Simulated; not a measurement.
Computed results, one entry a study.

```cif
data_li4moo5
_symmetry_space_group_name_H-M 'P-1'
_symmetry_Int_Tables_number 2
_cell_length_a 5.0640
_cell_length_b 5.1190
_cell_length_c 7.7270
_cell_angle_alpha 108.580
_cell_angle_beta 101.700
_cell_angle_gamma 101.480
_cell_volume 178.26
loop_
_atom_site_label
_atom_site_type_symbol
_atom_site_symmetry_multiplicity
_atom_site_Wyckoff_symbol
_atom_site_fract_x
_atom_site_fract_y
_atom_site_fract_z
_atom_site_occupancy
Mo1 Mo 2 i 0.89310 0.77730 0.78110 1
O1 O 2 i 0.57700 0.61040 0.84310 1
O2 O 2 i 0.77680 0.01050 0.25080 1
O3 O 2 i 0.95170 0.43620 0.66400 1
O4 O 2 i 0.86770 0.17700 0.95960 1
O5 O 2 i 0.66760 0.81580 0.57420 1
Li1 Li 2 i 0.57990 0.20090 0.70560 1
Li2 Li 1 b 0.00000 0.00000 0.50000 1
Li3 Li 2 i 0.69930 0.38640 0.39670 1
Li4 Li 1 d 0.50000 0.00000 0.00000 1
Li5 Li 2 i 0.78640 0.60160 0.09700 1
_calc_subject 'Effective band structure of Li4MoO5'
_calc_method 'DFT, LDA, plane-wave PAW, default files, scalar-relativistic'
_calc_program 'unnamed code'
_calc_settings 'cutoff 420 eV, 6×6×4 k-mesh, Fermi-Dirac occupations, smearing width 0.02 eV, collinear spin, photon energies (21.2, 150, 1486.7, 5950, 9251.7) eV, gaussian fwhm 0.35 eV, lorentzian fwhm at zero 0.1 eV, sample temperature 300 K, light unpolarised, analyser angle 90 deg from the beam (unpolarised) or the polarisation (linear), emission gaussian fwhm 0.5 eV, DOS k mesh 8×8×6, DOS method tetrahedron, spectral half width 0.15 eV, supercell matrix ([-1, 2, 0], [0, -1, 2], [3, 0, -2]), paw, starting moments on Mo, summing to 0 μB'
_calc_cost '1 run, 4.3 min in all on 4 threads of Intel Xeon Platinum 8488C (Sapphire Rapids), shared host (the runs of this entry)'
_calc_notes 'The program’s warnings: seeded moment not kept. Semilocal Kohn–Sham gaps are too small.'
_calc_least_gap_of_the_main_run_on_its_meshes_and_path '2.74 eV'
_calc_valence_top_among_the_solved_points '0.00 eV, weight 0.35 at (0.50, 0.99, 0.01) of the small cell's zone'
_calc_conduction_bottom_among_the_solved_points '2.75 eV, weight 0.18 at (0.33, 1.00, 0.84) of the small cell's zone'
_calc_weight_of_the_stored_levels_near_the_edges_6_ev_each_way_at_most_held_by_levels_of_under_half_a_state '90 %, in 38.0 levels a point'
_calc_strongest_listed_peak_within_13_ev_of_the_zero_at_1486p7_ev '4.7 eV binding, mostly Mo 4d'
_calc_strongest_listed_peak_within_13_ev_of_the_zero_at_21p2_ev '1.1 eV binding, mostly O 2p'
_calc_mo_4d_centre_of_the_filled_part '-5.93 eV (4.1 states an atom)'
```

[Logs are printed without paths, hosts, clocks, repeated set-up lines and the standing remarks that a program may print on its own settings, such as how far it seeks lower states.]

[Hosts, paths, dates, database ids (printed as entryN), source tags and the programs' standing remarks are cut or masked in the printed files.]

[Maps of the electrostatic potential energy from the program leave out the sawtooth potential of an applied field or a dipole correction, so their vacuum need not be flat; work functions include it.]
